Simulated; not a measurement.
# Angle-resolved view of the (111) face of rock-salt YSe (12-atom slab), part 2 of 5

Aim: the bands that angle-resolved photoemission would see on the (111) face of rock-salt YSe (12-atom slab), and the vacuum level.

DFT, LDA, plane-wave PAW, default files, scalar-relativistic.

So far. Step 2 (The crystal that the slab is cut from): At the Fermi level the DOS is 1.02 states/eV a cell, and on the broadened curves Y 4d holds 82 % of the total there.

## (3) Relaxing the atoms

System of this step: YSe. The cell holds 12 atoms: 6 Se and 6 Y. Cell: a = 4.033 Å, b = 4.033 Å, c = 32.109 Å, α = 90.0°, β = 90.0°, γ = 60.0°. It derives from YSe. How the cell was made: stoichiometric; faces unlike. Regions: L1, 1 atom (1 Se); L2, 1 atom (1 Y); L3, 1 atom (1 Se); mid, 2 atoms (1 Y and 1 Se); rest, 7 atoms (4 Y and 3 Se). Vacuum lies along c.

Levels and vacuum steps follow bond lengths, so the atoms are relaxed first. 5 atoms are held to stand for the bulk. A dipole correction cancels the field between unlike faces.

Input file input.yaml:

```yaml
crystal:
  lattice:
    - [4.0326299731, 0.0, 0.0]
    - [2.0163149866, 3.4923600008, 0.0]
    - [0.0, 0.0, 32.1094572185]
  atoms:
    - { symbol: Se, position: [0.0, 0.0, 0.781995692] }
    - { symbol: "Y", position: [0.666666667, 0.666666667, 0.730723748] }
    - { symbol: Se, position: [0.333333333, 0.333333333, 0.679451804] }
    - { symbol: "Y", position: [0.0, 0.0, 0.62817986] }
    - { symbol: Se, position: [0.666666667, 0.666666667, 0.576907916] }
    - { symbol: "Y", position: [0.333333333, 0.333333333, 0.525635972] }
    - { symbol: Se, position: [0.0, 0.0, 0.474364028] }
    - { symbol: "Y", position: [0.666666667, 0.666666667, 0.423092084] }
    - { symbol: Se, position: [0.333333333, 0.333333333, 0.37182014] }
    - { symbol: "Y", position: [0.0, 0.0, 0.320548196] }
    - { symbol: Se, position: [0.666666667, 0.666666667, 0.269276252] }
    - { symbol: "Y", position: [0.333333333, 0.333333333, 0.218004308] }
kpoints:
  mp_grid: { grid: [6, 6, 1] }
scf:
  occupations: { method: fermi_dirac, width: 0.02 }
  n_extra_bands: 11
hamiltonian:
  xc: lda
  pseudopotentials: { kind: paw }
output:
  forces: true
  write_potential: true
  volumetric_format: []
efield:
  axis: 3
  dipole_correction: true
relax:
  f_tol: 0.03
  max_steps: 45
  constraints: [{ sites: [7, 8, 9, 10, 11] }]
```

Run with:

```
> dft run input.yaml --threads 4 --pin off --max-ram 14336MiB --backend cpu --events-out ev --progress --plain --runs-dir out
```

Numbers of over 12 decimals in the logs are rounded to 6 here.

The program printed:

```text
[...]
Crystal: 12 atoms, lattice volume = 452.210 Å³
Basis set: ecut = 420 eV, 8891 PW (Γ)
Bands: 92, of which v1, the nominal top of the filled ones, is band 81 counted from 1 (80 counted from 0)
Symmetry: 6 space group operations
[...]
k-points: 7 of 36 (time reversal used)
[...]
SCF iter   1: F=—  HF=-54793.309763 eV  |F-HF|=—  |Δ(HF+E_count)|=         —  Δρ=4.72e-3  dr2=1.15e0  ethr=1.77e-3  p=-0.180 e·Å  D=-7.20e-2 V/Å  ΔV_dip=2.31 eV  dr2_dipole=2.95e-1  V_vac-E_F(+/−)=6.33/4.02 eV  ⟨swp⟩=8.6  Hψ=2534  notcnv=0  defer=1
efield: sawtooth ramp at fractional position 0.9500 (placed from the atoms, in the widest stretch of the axis that holds none; the zero of the levels goes with the place), width 0.1000; the density the first Hamiltonian is built on has a dipole p = -0.180 e·Å; the dipole correction subtracts the counter field D = -7.20e-2 V/Å, which shifts the + side's vacuum level by +2.31 eV against the − side's; the planar-averaged density in the ramp window peaks in size at 2.6e-4 e/Å³
[...]
SCF iter   2: F=—  HF=-54793.343531 eV  |F-HF|=—  |Δ(HF+E_count)|=   3.38e-2  Δρ=3.73e-3  dr2=1.78e0  ethr=7.12e-4  p=-0.175 e·Å  D=-6.99e-2 V/Å  ΔV_dip=2.24 eV  dr2_dipole=6.30e-1  V_vac-E_F(+/−)=6.08/3.84 eV  ⟨swp⟩=2.9  Hψ=875  notcnv=0  defer=22
[...]
SCF iter   9: F=-54793.255562 eV  HF=-54793.255566 eV  |F-HF|=4.03e-6  |Δ(HF+E_count)|=   2.10e-6  Δρ=1.64e-5  dr2=4.68e-6  ethr=1.39e-8  p=-0.185 e·Å  D=-7.40e-2 V/Å  ΔV_dip=2.38 eV  dr2_dipole=1.62e-6  V_vac-E_F(+/−)=6.15/3.77 eV  ⟨swp⟩=11.6  Hψ=5017  notcnv=0
WARN: efield: at this solve's end the planar-averaged density reaches 1.26e-4 e/Å³ inside the ramp window [0.9189, 0.0811] (bound 1e-5 e/Å³); the window's nearer edge stands 4.39 Å from this solve's nearest atom along the axis. Its work functions, free energy, forces, stress, dipole, levels and responses can be off, and this figure does not tell by how much. The cell may have no vacuum along `efield.axis`. A short vacuum, a low `basis.ecutwfc` or `basis.ecutrho_ratio` and negative occupations (`scf.occupations.method`) can put density there. See the manual's quickstart, § The vacuum guard
SCF 1 converged in 9 iterations: F = -54793.255562 eV  dr2 = 4.68e-6
[...]
relax step   1: F+E_penalty+E_count = -54793.25556174 eV  Δ(F+E_penalty+E_count) = +0.000e0 eV  max|allowed force component| = 2.202e0 eV/Å  Δτ_max = 0.0000 Å  (9 SCF iters, dr2 threshold 2.25e-5 eV, accepted)
[...]
iter 1 solved again at ethr=6.23e-4 eV; its pass at ethr=3.10e-3 eV (dr2=1.01e0 eV) is discarded
SCF iter   1: F=—  HF=-54793.623247 eV  |F-HF|=—  |Δ(HF+E_count)|=         —  Δρ=3.89e-3  dr2=1.00e0  ethr=6.23e-4  p=-0.185 e·Å  D=-7.40e-2 V/Å  ΔV_dip=2.38 eV  dr2_dipole=1.01e0  V_vac-E_F(+/−)=6.14/3.76 eV  ⟨swp⟩=1.3  Hψ=2106  notcnv=0  defer=18
efield: sawtooth ramp at fractional position 0.9500 (handed on by an earlier solve), width 0.1000; the density the first Hamiltonian is built on has a dipole p = -0.185 e·Å; the dipole correction subtracts the counter field D = -7.40e-2 V/Å, which shifts the + side's vacuum level by +2.38 eV against the − side's; the planar-averaged density in the ramp window peaks in size at 1.4e-4 e/Å³
[...]
SCF iter   2: F=—  HF=-54794.446049 eV  |F-HF|=—  |Δ(HF+E_count)|=   8.23e-1  Δρ=1.23e-2  dr2=4.32e1  ethr=6.20e-4  p=0.115 e·Å  D=4.59e-2 V/Å  ΔV_dip=-1.47 eV  dr2_dipole=4.60e1  V_vac-E_F(+/−)=2.54/4.01 eV  ⟨swp⟩=6.9  Hψ=1975  notcnv=0  defer=26  recentre
[...]
SCF iter  10: F=-54793.511851 eV  HF=-54793.511854 eV  |F-HF|=3.22e-6  |Δ(HF+E_count)|=   6.50e-5  Δρ=1.30e-5  dr2=3.20e-6  ethr=6.17e-8  p=-0.090 e·Å  D=-3.62e-2 V/Å  ΔV_dip=1.16 eV  dr2_dipole=8.38e-7  V_vac-E_F(+/−)=4.94/3.78 eV  ⟨swp⟩=12.4  Hψ=5828  notcnv=0
[...]
SCF 2 converged in 10 iterations: F = -54793.511851 eV  dr2 = 3.20e-6
relax step   2: F+E_penalty+E_count = -54793.51185127 eV  Δ(F+E_penalty+E_count) = -2.563e-1 eV  max|allowed force component| = 8.016e-1 eV/Å  Δτ_max = 0.1957 Å  (10 SCF iters, dr2 threshold 1.00e-4 eV, accepted)
[...]
SCF iter   1: F=—  HF=-54793.581370 eV  |F-HF|=—  |Δ(HF+E_count)|=         —  Δρ=3.88e-3  dr2=2.81e-1  ethr=1.60e-4  p=-0.090 e·Å  D=-3.61e-2 V/Å  ΔV_dip=1.16 eV  dr2_dipole=2.33e-1  V_vac-E_F(+/−)=4.95/3.79 eV  ⟨swp⟩=2.4  Hψ=2188  notcnv=0  defer=18
efield: sawtooth ramp at fractional position 0.9462 (placed anew in the vacuum of the place that an earlier solve handed on: the zero of the levels moves with the ramp), width 0.1000; the density the first Hamiltonian is built on has a dipole p = -0.090 e·Å; the dipole correction subtracts the counter field D = -3.61e-2 V/Å, which shifts the + side's vacuum level by +1.16 eV against the − side's; the planar-averaged density in the ramp window peaks in size at 9.3e-5 e/Å³
[...]
SCF iter   2: F=—  HF=-54793.576537 eV  |F-HF|=—  |Δ(HF+E_count)|=   4.83e-3  Δρ=2.07e-3  dr2=9.41e-2  ethr=1.60e-4  p=-0.107 e·Å  D=-4.29e-2 V/Å  ΔV_dip=1.38 eV  dr2_dipole=2.45e-3  V_vac-E_F(+/−)=5.16/3.78 eV  ⟨swp⟩=3.4  Hψ=875  notcnv=0  defer=18
[...]
SCF iter   7: F=-54793.559518 eV  HF=-54793.559541 eV  |F-HF|=2.31e-5  |Δ(HF+E_count)|=   1.42e-5  Δρ=3.62e-5  dr2=2.06e-5  ethr=2.48e-8  p=-0.119 e·Å  D=-4.78e-2 V/Å  ΔV_dip=1.53 eV  dr2_dipole=7.89e-6  V_vac-E_F(+/−)=5.31/3.77 eV  ⟨swp⟩=12.0  Hψ=5353  notcnv=0
[...]
SCF 3 converged in 7 iterations: F = -54793.559518 eV  dr2 = 2.06e-5
  Residual-converged pass: ⟨swp⟩=1.0  Hψ=672  notcnv=0  max |occ|·‖R‖ = 7.1e-9 eV (tolerance 1.0e-8 eV)  dr2=2.06e-5  dr2_onsite=2.40e-7  max |Δocc| = 3.9e-10
[...]
relax step   3: F+E_penalty+E_count = -54793.55951785 eV  Δ(F+E_penalty+E_count) = -4.767e-2 eV  max|allowed force component| = 1.198e-1 eV/Å  Δτ_max = 0.1946 Å  (7 SCF iters, dr2 threshold 4.02e-5 eV, accepted)
SCF iter   1: F=—  HF=-54793.563184 eV  |F-HF|=—  |Δ(HF+E_count)|=         —  Δρ=1.02e-3  dr2=1.42e-2  ethr=1.03e-4  p=-0.119 e·Å  D=-4.78e-2 V/Å  ΔV_dip=1.53 eV  dr2_dipole=2.43e-4  V_vac-E_F(+/−)=5.31/3.77 eV  ⟨swp⟩=3.1  Hψ=1114  notcnv=0  defer=24
[...]
SCF iter   9: F=-54793.561262 eV  HF=-54793.561262 eV  |F-HF|=9.08e-9  |Δ(HF+E_count)|=   1.68e-9  Δρ=9.22e-7  dr2=1.00e-8  ethr=6.17e-11  p=-0.117 e·Å  D=-4.69e-2 V/Å  ΔV_dip=1.51 eV  dr2_dipole=3.65e-9  V_vac-E_F(+/−)=5.28/3.77 eV  ⟨swp⟩=10.4  Hψ=4051  notcnv=0
[...]
SCF 4 converged in 9 iterations: F = -54793.561262 eV  dr2 = 1.00e-8
relax step   4: F+E_penalty+E_count = -54793.56126241 eV  Δ(F+E_penalty+E_count) = -1.745e-3 eV  max|allowed force component| = 1.115e-2 eV/Å  Δτ_max = 0.0536 Å  (9 SCF iters, accepted)
NSCF: frozen V_eff on 7 k-points
the band table was solved once a step of the walk had ended and its energy, with any forces and stress, was formed, with the checks that follow a solve (3250 applications of the Hamiltonian). They found nothing against the state; the energy, forces and stress were not computed again (output.eigenvalues in the input reference)
WARN: The output density's exchange-correlation potential varies sharply where the density is thin. Do not read a vacuum level from v_tot or v_xc, or from such a field of the output density. On a cell that repeats whose density bears no net charge and no dipole along the vacuum's axis use v_es (v_loc + v_h of the components); under efield.dipole_correction with no amplitude use v_es + v_field, which holds any externa [...]
SCF converged after 9 iterations
Free energy (F): -54793.561262 eV
[...]
Internal energy: -54793.551785 eV  (E = F + TS)
E sigma→0 (E₀):  -54793.556523 eV
Entropy (-TS):   -0.009478 eV (-0.790 meV/atom)
Fermi energy:    6.040425 eV
Dipole field:    D = -0.046893 V/Å  (p = -0.117189 e·Å, saw-weighted, corrected)
Work function:   Φ+ = 5.2805 eV   Φ− = 3.7739 eV
Levels:          The Fermi level and band energies are counted from a zero that moves with the ramp; work functions are not
Vacuum region:   at the solve's end the planar-averaged density reaches 9.33e-5 e/Å³ inside the ramp window [0.9150, 0.0773] (bound 1e-5 e/Å³)
[...]
--- Forces (eV/Å), atoms counted from 1 ---
  atom   1  Se    -0.00000000     0.00000000     0.00626229
  atom   2  Y      0.00000000     0.00000000     0.00895464
  atom   3  Se    -0.00000000    -0.00000000    -0.01115405
  atom   4  Y     -0.00000000    -0.00000000     0.00372237
  atom   5  Se    -0.00000000     0.00000000    -0.00498538
  atom   6  Y     -0.00000000     0.00000000    -0.00803056
  atom   7  Se     0.00000000    -0.00000000     0.00358436
  atom   8  Y      0.00000000     0.00000000    -0.03307652
  atom   9  Se     0.00000000     0.00000000     0.04944697
  atom  10  Y      0.00000000    -0.00000000    -0.47276624
  atom  11  Se     0.00000000    -0.00000000    -0.10604815
  atom  12  Y      0.00000000     0.00000000     0.56391299
  max |Σ_I F_I| component: 1.77e-4 eV/Å
--- Band table (eV; the first three rows and the last of 7) ---
  k-point 0: bands = [... 77 lower, 4.0058, 5.0372, 5.8127, 5.8127, 5.9106, 6.0536, 6.2551, 6.2551, ... 7 higher]
  k-point 1: bands = [... 77 lower, 3.8638, 5.0098, 5.2645, 5.7010, 6.1950, 6.2706, 6.4225, 6.6191, ... 7 higher]
  k-point 2: bands = [... 77 lower, 3.7842, 4.3475, 4.9871, 5.6819, 5.8305, 6.5516, 6.8829, 7.3195, ... 7 higher]
  k-point 6: bands = [... 77 lower, 3.7500, 6.0106, 6.2071, 6.4328, 6.4758, 6.5673, 6.9173, 7.1112, ... 7 higher]
--- Relaxed structure (4 steps of the walk, 4 accepted, 0 SCFs on fresh bases) ---
  F+E_penalty+E_count = -54793.56126241 eV   max|allowed force component| = 1.115e-2 eV/Å
  atoms:
    - { symbol: Se, position: [1.5936865885283484e-18, -3.1873731770566988e-18, 0.772628] }
    - { symbol: Y, position: [0.666667, 0.666667, 0.729627] }
    - { symbol: Se, position: [0.333333, 0.333333, 0.673581] }
    - { symbol: Y, position: [1.1492510469869864e-18, -2.298502093973974e-18, 0.621425] }
    - { symbol: Se, position: [0.666667, 0.666667, 0.572660] }
    - { symbol: Y, position: [0.333333, 0.333333, 0.523252] }
    - { symbol: Se, position: [2.911183383159696e-19, -5.822366766319375e-19, 0.472653] }
    - { symbol: Y, position: [0.666667, 0.666667, 0.423092084] }
    - { symbol: Se, position: [0.333333, 0.333333, 0.37182014] }
    - { symbol: Y, position: [0.0, 0.0, 0.320548196] }
    - { symbol: Se, position: [0.666667, 0.666667, 0.269276252] }
    - { symbol: Y, position: [0.333333, 0.333333, 0.218004308] }
```

Run time: 36 s. Hardware: 4 threads of Arm Neoverse V1, shared host; peak memory 1.1 GiB; 2.4 min of CPU time.

The steps of the relaxation:

```csv
step,energy less that of the first step (eV),largest force component (eV/Å)
1,0.0000,2.2019
2,-0.2563,0.8016
3,-0.3040,0.1198
4,-0.3057,0.0112
```

Forces are held to the 6 operations that the run works with; a distortion that breaks them can't arise in this run.

The atoms that moved most (Å):

```csv
atom,dx,dy,dz,length
Se1,0.000,0.000,-0.301,0.301
Y4,0.000,0.000,-0.217,0.217
Se3,0.000,0.000,-0.189,0.189
Se5,0.000,0.000,-0.136,0.136
Y6,0.000,0.000,-0.077,0.077
Se7,0.000,0.000,-0.055,0.055
Y2,0.000,0.000,-0.035,0.035
```

Final coordinates:

```cif
data_structure
_symmetry_space_group_name_H-M 'P 1'
_symmetry_Int_Tables_number 1
_cell_length_a 4.0326
_cell_length_b 4.0326
_cell_length_c 32.1095
_cell_angle_alpha 90.000
_cell_angle_beta 90.000
_cell_angle_gamma 60.000
_cell_volume 452.21
loop_
_atom_site_label
_atom_site_type_symbol
_atom_site_fract_x
_atom_site_fract_y
_atom_site_fract_z
_atom_site_occupancy
Se1 Se 0.00000 0.00000 0.77263 1
Y2 Y 0.66667 0.66667 0.72963 1
Se3 Se 0.33333 0.33333 0.67358 1
Y4 Y 0.00000 0.00000 0.62142 1
Se5 Se 0.66667 0.66667 0.57266 1
Y6 Y 0.33333 0.33333 0.52325 1
Se7 Se 0.00000 0.00000 0.47265 1
Y8 Y 0.66667 0.66667 0.42309 1
Se9 Se 0.33333 0.33333 0.37182 1
Y10 Y 0.00000 0.00000 0.32055 1
Se11 Se 0.66667 0.66667 0.26928 1
Y12 Y 0.33333 0.33333 0.21800 1
```

This step gave:

- free energy: -54793.5613 eV
- energy at zero smearing: -54793.5565 eV
- smearing term TS: 0.009478 eV
- Fermi energy: 6.040 eV
- symmetry operations: 6
- work function, upper face: 5.281 eV
- work function, lower face: 3.773 eV

The relaxation ends 25 meV an atom lower, with a largest force component of 0.011 eV/Å on the free atoms.

## (4) Layer-resolved bands, DOS and potential

The main run: bands along the zone's path, each state's share in the top and middle regions, the DOS and the planar potential.

Input file input.yaml:

```yaml
crystal:
  lattice:
    - [4.0326299731, 0.0, 0.0]
    - [2.0163149866, 3.4923600008, 0.0]
    - [0.0, 0.0, 32.1094572185]
  atoms:
    - { symbol: Se, position: [0.0, 0.0, 0.7726280566] }
    - { symbol: "Y", position: [0.6666666667, 0.6666666667, 0.7296265476] }
    - { symbol: Se, position: [0.3333333333, 0.3333333333, 0.6735812253] }
    - { symbol: "Y", position: [0.0, 0.0, 0.6214246015] }
    - { symbol: Se, position: [0.6666666667, 0.6666666667, 0.5726601533] }
    - { symbol: "Y", position: [0.3333333333, 0.3333333333, 0.5232520423] }
    - { symbol: Se, position: [0.0, 0.0, 0.4726528443] }
    - { symbol: "Y", position: [0.6666666667, 0.6666666667, 0.423092084] }
    - { symbol: Se, position: [0.3333333333, 0.3333333333, 0.37182014] }
    - { symbol: "Y", position: [0.0, 0.0, 0.320548196] }
    - { symbol: Se, position: [0.6666666667, 0.6666666667, 0.269276252] }
    - { symbol: "Y", position: [0.3333333333, 0.3333333333, 0.218004308] }
kpoints:
  mp_grid: { grid: [6, 6, 1] }
scf:
  occupations: { method: fermi_dirac, width: 0.02 }
  n_extra_bands: 16
hamiltonian:
  xc: lda
  pseudopotentials: { kind: paw }
output:
  forces: true
  write_potential: true
  volumetric_format: []
  dos:
    projected: true
    de: 0.05
    e_range: [-30, 12]
    method: { smearing: { sigma: 0.12, scheme: gaussian } }
  eigenstates:
    kpoints:
      - [-0.33333333, 0.33333333, 0.0]
      - [-0.375, 0.3125, 0.0]
      - [-0.41666667, 0.29166667, 0.0]
      - [-0.45833333, 0.27083333, 0.0]
      - [0.5, 0.25, 0.0]
      - [0.45833333, 0.22916667, 0.0]
      # [... 30 more points ...]
      - [-0.375, 0.25, 0.0]
      - [-0.35416667, 0.29166667, 0.0]
    e_range: [-8.0, 6.0]
    unfold:
      supercell_matrix: [[1, 0, 0], [0, 1, 0], [0, 0, 1]]
      layers:
        axis: 3
        edges: [0.09343, 0.294912, 0.424291, 0.566341, 0.701603, 0.897201]
efield:
  axis: 3
  dipole_correction: true
```

The program printed:

```text
[...]
Crystal: 12 atoms, lattice volume = 452.210 Å³
Basis set: ecut = 420 eV, 8891 PW (Γ)
Bands: 97, of which v1, the nominal top of the filled ones, is band 81 counted from 1 (80 counted from 0)
Symmetry: 6 space group operations
[...]
k-points: 7 of 36 (time reversal used)
[...]
SCF iter   1: F=—  HF=-54793.630515 eV  |F-HF|=—  |Δ(HF+E_count)|=         —  Δρ=4.65e-3  dr2=1.13e0  ethr=1.77e-3  p=-0.136 e·Å  D=-5.43e-2 V/Å  ΔV_dip=1.74 eV  dr2_dipole=3.48e-1  V_vac-E_F(+/−)=5.75/4.01 eV  ⟨swp⟩=8.0  Hψ=2568  notcnv=0  defer=14
[...]
SCF iter  13: F=-54793.561263 eV  HF=-54793.561263 eV  |F-HF|=1.09e-8  |Δ(HF+E_count)|=   3.65e-9  Δρ=9.89e-7  dr2=1.80e-8  ethr=6.17e-11  p=-0.117 e·Å  D=-4.69e-2 V/Å  ΔV_dip=1.51 eV  dr2_dipole=2.00e-11  V_vac-E_F(+/−)=5.28/3.77 eV  ⟨swp⟩=19.9  Hψ=4909  notcnv=0
[...]
SCF 1 converged in 13 iterations: F = -54793.561263 eV  dr2 = 1.80e-8
[...]
efield: sawtooth ramp at fractional position 0.9453 (kept from the solve that this one continues, or follows in the run), width 0.1000; the density the first Hamiltonian is built on has a dipole p = -0.117 e·Å; the dipole correction subtracts the counter field D = -4.69e-2 V/Å, which shifts the + side's vacuum level by +1.51 eV against the − side's; the planar-averaged density in the ramp window peaks in size at 9.3e-5 e/Å³
[...]
SCF converged after 13 iterations
Free energy (F): -54793.561263 eV
[...]
Internal energy: -54793.551785 eV  (E = F + TS)
E sigma→0 (E₀):  -54793.556524 eV
Entropy (-TS):   -0.009478 eV (-0.790 meV/atom)
Fermi energy:    6.041723 eV
Dipole field:    D = -0.046944 V/Å  (p = -0.117316 e·Å, saw-weighted, corrected)
Work function:   Φ+ = 5.2815 eV   Φ− = 3.7732 eV
[...]
--- Forces (eV/Å), atoms counted from 1 ---
  atom   1  Se     0.00000000     0.00000000     0.00628796
  atom   2  Y     -0.00000000     0.00000000     0.00890817
  atom   3  Se    -0.00000000    -0.00000000    -0.01112598
  atom   4  Y     -0.00000000    -0.00000000     0.00372514
  atom   5  Se    -0.00000000     0.00000000    -0.00497510
  atom   6  Y      0.00000000     0.00000000    -0.00803920
  atom   7  Se     0.00000000     0.00000000     0.00356283
  atom   8  Y      0.00000000     0.00000000    -0.03306553
  atom   9  Se     0.00000000     0.00000000     0.04945693
  atom  10  Y      0.00000000    -0.00000000    -0.47275976
  atom  11  Se     0.00000000    -0.00000000    -0.10604165
  atom  12  Y      0.00000000     0.00000000     0.56390404
  max |Σ_I F_I| component: 1.62e-4 eV/Å
--- Band table (eV; the first three rows and the last of 7) ---
  k-point 0: bands = [... 77 lower, 4.0070, 5.0385, 5.8140, 5.8140, 5.9119, 6.0549, 6.2564, 6.2564, ... 12 higher]
  k-point 1: bands = [... 77 lower, 3.8651, 5.0111, 5.2658, 5.7023, 6.1963, 6.2719, 6.4238, 6.6204, ... 12 higher]
  k-point 2: bands = [... 77 lower, 3.7855, 4.3488, 4.9884, 5.6832, 5.8318, 6.5528, 6.8842, 7.3208, ... 12 higher]
  k-point 6: bands = [... 77 lower, 3.7512, 6.0119, 6.2084, 6.4341, 6.4771, 6.5686, 6.9186, 7.1125, ... 12 higher]
```

Run time: 78 s. Hardware: 4 threads; peak memory 1.9 GiB; 5.1 min of CPU time.

This step gave:

```
Fermi energy                                   : 6.042 eV
share of occupied states in no projected shell : 0.0051 of the occupied states in the window
DOS at the Fermi level                         : 5.169 states/eV/cell
```

A(k,E), total over k along the path and E. Zero: Fermi level.

Values in eV⁻¹, 12 rows by 16 columns, each cell a mean:
```
 4.8  3.6  3.6  4.6  7.8  8.9  8.8  8.8  8.8  7.6  5.6  2.7  2.3  2.9  5.1  5.0
 4.9  3.5  3.0  3.5  4.4  6.4  7.3  7.7  6.2  3.3  1.7  2.1  2.6  2.5  2.8  4.9
 1.1  2.9  4.2  3.7  3.3  3.2  3.5  3.0  2.5  2.4  2.5  1.6  1.4  1.2  1.6  1.1
 0.1  0.1  0.3  0.9  1.3  1.2  1.2  1.2  1.5  1.9  1.6  1.4  1.4  1.5  0.9  0.1
 1.3  1.0  0.9  1.6  2.3  2.4  3.1  2.7  2.5  2.0  2.3  2.5  2.5  2.0  1.2  1.4
 1.6  1.7  1.8  1.5  1.4  1.4  1.4  1.4  1.4  1.6  1.5  1.6  1.6  1.6  1.5  1.6
 1.2  1.3  1.4  1.6  3.4  4.9  6.4  5.6  4.2  3.3  2.4  2.0  2.0  1.6  1.2  1.2
 3.6  4.6  6.4  7.7  6.5  6.0  5.9  5.9  6.2  5.8  7.3  6.3  6.3  6.7  3.8  3.4
10.0  9.0  6.9  5.8  5.6  4.2  4.0  4.2  4.4  5.9  5.7  5.9  6.0  7.1  9.5 10.2
 5.5  4.6  4.6  4.6  2.8  2.1  1.4  1.6  2.4  3.6  4.2  3.4  3.5  3.3  3.9  5.4
 0.5  1.0  0.7  0.4  1.1  1.5  1.7  1.6  1.5  1.1  1.3  2.1  2.3  2.5  1.8  0.6
 0.1  0.1  0.1  0.1  0.1  0.1  0.1  0.1  0.1  0.1  0.1  0.1  0.2  0.2  0.1  0.1
```
Columns: k along the path (Å⁻¹) from 0 to 2.46; rows upwards: E (eV) from -7.7 to 1.40.

A(k,E), top over k along the path and E. Zero: Fermi level.

Values in eV⁻¹, 12 rows by 16 columns, each cell a mean:
```
0.35 0.39 0.62 0.68 0.75 0.88 1.03 0.98 0.84 0.67 0.48 0.32 0.30 0.38 0.51 0.37
0.10 0.16 0.17 0.21 0.22 0.24 0.26 0.26 0.23 0.23 0.26 0.28 0.32 0.22 0.12 0.10
0.02 0.05 0.09 0.09 0.08 0.06 0.05 0.05 0.07 0.08 0.12 0.12 0.13 0.09 0.05 0.02
0.03 0.03 0.03 0.04 0.04 0.05 0.06 0.06 0.05 0.08 0.09 0.10 0.10 0.09 0.04 0.03
1.22 0.84 0.77 1.35 1.85 1.84 2.22 2.02 1.92 1.59 1.28 1.23 1.24 1.25 1.08 1.23
1.47 1.50 1.58 1.29 1.14 0.90 0.68 0.79 1.01 1.24 1.17 1.22 1.30 1.45 1.39 1.47
1.03 1.06 1.13 0.89 0.44 0.49 0.78 0.64 0.41 0.54 0.88 0.89 0.97 1.01 0.94 1.03
0.37 0.39 0.43 0.41 0.40 0.42 0.39 0.40 0.44 0.33 0.43 0.45 0.55 0.57 0.40 0.37
0.30 0.29 0.29 0.31 0.25 0.19 0.15 0.19 0.18 0.30 0.33 0.28 0.22 0.23 0.28 0.29
0.08 0.10 0.09 0.11 0.14 0.15 0.11 0.13 0.15 0.13 0.10 0.13 0.14 0.13 0.11 0.08
0.01 0.01 0.01 0.01 0.02 0.04 0.06 0.05 0.03 0.02 0.02 0.03 0.04 0.04 0.02 0.01
0.00 0.00 0.00 0.00 0.00 0.00 0.01 0.01 0.00 0.00 0.00 0.01 0.01 0.01 0.00 0.00
```
Columns: k along the path (Å⁻¹) from 0 to 2.46; rows upwards: E (eV) from -7.7 to 1.40.

(Part 2 of 5 ends here.)

[Logs are printed without paths, hosts, clocks, repeated set-up lines and the standing remarks that a program may print on its own settings, such as how far it seeks lower states.]

[Hosts, paths, dates, database ids (printed as entryN), source tags and the programs' standing remarks are cut or masked in the printed files.]

[Maps of the electrostatic potential energy from the program leave out the sawtooth potential of an applied field or a dipole correction, so their vacuum need not be flat; work functions include it.]
